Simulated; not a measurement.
# GdCuSeO: which magnetic order is lowest, part 3 of 3

Wanted: the moments of GdCuSeO and the energy of each order that was tried.

Plane-wave spin-polarised DFT; first run at PBEsol with U = 6 eV on Cu d and U = 6 eV on Gd f; each input names its own settings.

So far. Step 6 (Order 5, typed as antiferro q=(0,1/2,1/2) +−+−−+−+): The run ends antiferromagnetic, with moments up to 6.85 μB; some typed moments fell under 0.15 μB, 0.378 meV an atom below the first run in free energy. Step 7 (Start 6: antiferro q=(0,1/2,0) +−+−+−−+): The run ends antiferromagnetic, with moments up to 6.85 μB; some typed moments fell under 0.15 μB, 0.362 meV an atom below the first run in free energy.

In doubt: couplings from runs with rigid moments are approximate, which bears on exchange couplings and what follows from them.

### 8. Order 7, typed as ferro ++++

Level of this step: PBEsol with U = 6 eV on Gd f and U = 6 eV on Cu d; plane-wave spin-polarised DFT, collinear, default PAW files, self-consistent single point.

The same order again, its shells started from the orbital state of the lowest run.

Input file input.yaml:

```yaml
crystal:
  lattice:
    - [3.936065, 0.0, 0.0]
    - [0.0, 3.936065, 0.0]
    - [0.0, 0.0, 8.788661]
  atoms:
    - { symbol: Gd, position: [0.0, 0.5, 0.867727], spin: 7.0 }
    - { symbol: Gd, position: [0.5, 0.0, 0.132273], spin: 7.0 }
    - { symbol: Cu, position: [0.0, 0.0, 0.5], spin: 1.0 }
    - { symbol: Cu, position: [0.5, 0.5, 0.5], spin: 1.0 }
    - { symbol: Se, position: [0.0, 0.5, 0.320519] }
    - { symbol: Se, position: [0.5, 0.0, 0.679481] }
    - { symbol: O, position: [0.5, 0.5, 0.0] }
    - { symbol: O, position: [0.0, 0.0, 0.0] }
magnetization:
  spin_polarized: true
kpoints:
  mp_grid: { grid: [6, 6, 4] }
hamiltonian:
  xc: pbesol
  hubbard:
    occupation_matrices:
      a0_more:
        matrix:
          - [0.998, 0.0, 0.0, 0.0, 0.0, 0.0, 0.0]
          - [0.0, 0.998, 0.0, 0.0, 0.0, 0.0, 0.0]
          - [0.0, 0.0, 0.998, 0.0, 0.0, 0.0, 0.0]
          - [0.0, 0.0, 0.0, 0.998, 0.0, 0.0, 0.0]
          - [0.0, 0.0, 0.0, 0.0, 0.998, 0.0, 0.0]
          - [0.0, 0.0, 0.0, 0.0, 0.0, 0.998, 0.0]
          - [0.0, 0.0, 0.0, 0.0, 0.0, 0.0, 0.998]
      a0_less:
        matrix:
          - [0.0074, 0.0, 0.0, 0.0, 0.0, 0.0, 0.0]
          - [0.0, 0.0052, 0.0, 0.0, 0.0, -0.0009, 0.0]
          - [0.0, 0.0, 0.0052, 0.0, 0.0, 0.0, 0.0009]
          - [0.0, 0.0, 0.0, 0.0163, 0.0, 0.0, 0.0]
          - [0.0, 0.0, 0.0, 0.0, 0.0081, 0.0, 0.0]
          - [0.0, -0.0009, 0.0, 0.0, 0.0, 0.0092, 0.0]
          - [0.0, 0.0, 0.0009, 0.0, 0.0, 0.0, 0.0092]
      a1_more:
        matrix:
          - [0.998, 0.0, 0.0, 0.0, 0.0, 0.0, 0.0]
          - [0.0, 0.998, 0.0, 0.0, 0.0, 0.0, 0.0]
          - [0.0, 0.0, 0.998, 0.0, 0.0, 0.0, 0.0]
          - [0.0, 0.0, 0.0, 0.998, 0.0, 0.0, 0.0]
          - [0.0, 0.0, 0.0, 0.0, 0.998, 0.0, 0.0]
          - [0.0, 0.0, 0.0, 0.0, 0.0, 0.998, 0.0]
          - [0.0, 0.0, 0.0, 0.0, 0.0, 0.0, 0.998]
      a1_less:
        matrix:
          - [0.0074, 0.0, 0.0, 0.0, 0.0, 0.0, 0.0]
          - [0.0, 0.0052, 0.0, 0.0, 0.0, -0.0009, 0.0]
          - [0.0, 0.0, 0.0052, 0.0, 0.0, 0.0, 0.0009]
          - [0.0, 0.0, 0.0, 0.0163, 0.0, 0.0, 0.0]
          - [0.0, 0.0, 0.0, 0.0, 0.0081, 0.0, 0.0]
          - [0.0, -0.0009, 0.0, 0.0, 0.0, 0.0092, 0.0]
          - [0.0, 0.0, 0.0009, 0.0, 0.0, 0.0, 0.0092]
      a2_more:
        matrix:
          - [0.9934, 0.0, 0.0, 0.0001, 0.0]
          - [0.0, 0.9877, 0.0, 0.0, 0.0]
          - [0.0, 0.0, 0.9878, 0.0, 0.0]
          - [0.0001, 0.0, 0.0, 0.99, 0.0]
          - [0.0, 0.0, 0.0, 0.0, 0.9915]
      a2_less:
        matrix:
          - [0.9934, 0.0, 0.0, -0.0001, 0.0]
          - [0.0, 0.9878, 0.0, 0.0, 0.0]
          - [0.0, 0.0, 0.9877, 0.0, 0.0]
          - [-0.0001, 0.0, 0.0, 0.99, 0.0]
          - [0.0, 0.0, 0.0, 0.0, 0.9915]
      a3_more:
        matrix:
          - [0.9934, 0.0, 0.0, 0.0001, 0.0]
          - [0.0, 0.9877, 0.0, 0.0, 0.0]
          - [0.0, 0.0, 0.9878, 0.0, 0.0]
          - [0.0001, 0.0, 0.0, 0.99, 0.0]
          - [0.0, 0.0, 0.0, 0.0, 0.9915]
      a3_less:
        matrix:
          - [0.9934, 0.0, 0.0, -0.0001, 0.0]
          - [0.0, 0.9878, 0.0, 0.0, 0.0]
          - [0.0, 0.0, 0.9877, 0.0, 0.0]
          - [-0.0001, 0.0, 0.0, 0.99, 0.0]
          - [0.0, 0.0, 0.0, 0.0, 0.9915]
    sites:
      - { site: 0, l: f, u_eff: 6.0, starting_ns: [{ spin: up, occupation_matrix: a0_more }, { spin: down, occupation_matrix: a0_less }] }
      - { site: 1, l: f, u_eff: 6.0, starting_ns: [{ spin: up, occupation_matrix: a1_more }, { spin: down, occupation_matrix: a1_less }] }
      - { site: 2, l: d, u_eff: 6.0, starting_ns: [{ spin: up, occupation_matrix: a2_more }, { spin: down, occupation_matrix: a2_less }] }
      - { site: 3, l: d, u_eff: 6.0, starting_ns: [{ spin: up, occupation_matrix: a3_more }, { spin: down, occupation_matrix: a3_less }] }
    projectors: ortho-atomic
scf:
  occupations: { method: fermi_dirac, width: 0.1 }
  lower_state_search: "off"
checkpoint:
  write: ground.run
  compress: false
  write_wavefunctions: false
  write_every: 100000
```

Started as:

```console
$ dft run input.yaml --threads 4 --pin off --max-ram 8192MiB --backend cpu --events-out ev --progress --plain --runs-dir out
```

Numbers of over 12 decimals in the logs are rounded to 6 here.

Output:

```text
[...]
Crystal: 8 atoms, lattice volume = 136.159 Å³
Basis set: ecut = 420 eV, 2685 PW (Γ)
Bands: 81, of which v1, the nominal top of the filled ones, is band 59 counted from 1 (58 counted from 0)
Symmetry: 8 space group operations
k-points: 48 of 144
[...]
Starting moments: Σ|m| = 16 μB on 4 of 8 sites
[...]
Free energy (F): -43612.998844 eV
[...]
Internal energy: -43612.998817 eV  (E = F + TS)
E sigma→0 (E₀):  -43612.998830 eV
Entropy (-TS):   -0.000027 eV (-0.003 meV/atom)
Fermi energy:    13.221013 eV
[...]
--- Specified on-site occupations, and those of the state reported ---
  electrons in the specified blocks: 33.8948 specified, 33.9052 found
[...]
Occupation matrices written to <dir>
[key lines of the parts left out:]
SCF converged after 15 iterations
Magnetization: 14.0000 μB (66.0000 up, 52.0000 down)
```

Run time: 18 s. Hardware: 4 threads of INTEL XEON PLATINUM 8581C at 2.10GHz (Emerald Rapids), shared host; peak memory 1.3 GiB; 69 s of CPU time.

The run ends ferromagnetic, with moments up to 6.85 μB; some typed moments fell under 0.15 μB.

It ends on the same state as the earlier run of this order.

### 9. Energies of the orders

Lowest of the starts tried; no proof of the ground state; magnetic atoms are those with over 0.25 μB in the lowest state with moments; «order kept» is no where a typed moment turned over or fell under 0.15 μB. Ranking, by row:

```csv
typed order,final state,order kept,energy over the lowest (meV an atom),energy (meV a magnetic atom),largest moment (μB),net moment (μB a cell),atoms
antiferro +-+-,antiferromagnetic,no,0,0,6.853,0,8
"antiferro q=(0,0,1/2) +-+-+-+-",antiferromagnetic,no,0.004,0.017,6.853,0,16
"antiferro q=(0,1/2,1/2) +-+--+-+",antiferromagnetic,no,0.09,0.359,6.853,0,16
"antiferro q=(0,1/2,0) +-+-+--+",antiferromagnetic,no,0.105,0.421,6.853,0,16
"antiferro q=(0,1/2,0) +-+--+-+",antiferromagnetic,no,0.105,0.421,6.853,0,16
ferro ++++,ferromagnetic,no,0.467,1.869,6.852,14,8
```

### 10. Results

| Property | Result |
| --- | --- |
| lowest state found | antiferromagnetic (typed antiferro +−+−) |
| largest site moment in that state | 6.85 μB |
| net moment a cell in that state | 0 μB |
| next state | antiferromagnetic, 0.0165 meV a magnetic atom higher |

What this shows: Of the runs that finished, the antiferromagnetic state from the start «antiferro +−+−» lies lowest, with moments up to 6.85 μB, 0.017 meV a magnetic atom below the next, another antiferromagnetic state. The two lowest states lie so close that the mesh, the functional or spin–orbit coupling could swap them. A coupling run on the lowest state with moments reads a negative rotation (-0.16 meV a cell at q = (0.25, 0.25, 0.00) of its cell, a point of a coarse mesh), so another order, collinear or not, may lie lower; for orders in the ranking the self-consistent energies outweigh this reading.

To bear in mind: The k meshes of the cells are not all equivalent, which blurs small differences. Only the starts of this study were tried; further patterns, canted and longer-period orders are not in the ranking. The cell is a computed entry of a database, at its computed volume; whether it is the phase that this substance takes at low temperature was not checked, so the results belong to this structure alone. The program's own search for lower states was off in the run that this rests on. The 4f shell is half filled, so it carries no orbital moment to first order.

[Logs and program files are shortened in this print: banners, set-up blocks, solver, clock and traceback lines can be left out without a mark of their own.]

[Logs are printed without paths, hosts, clocks, repeated set-up lines and the standing remarks that a program may print on its own settings, such as how far it seeks lower states.]

[Hosts, paths, dates, database ids (printed as entryN), source tags and the programs' standing remarks are cut or masked in the printed files.]

[Where a cell is said to come from a database of computed structures, the database is the Materials Project.]
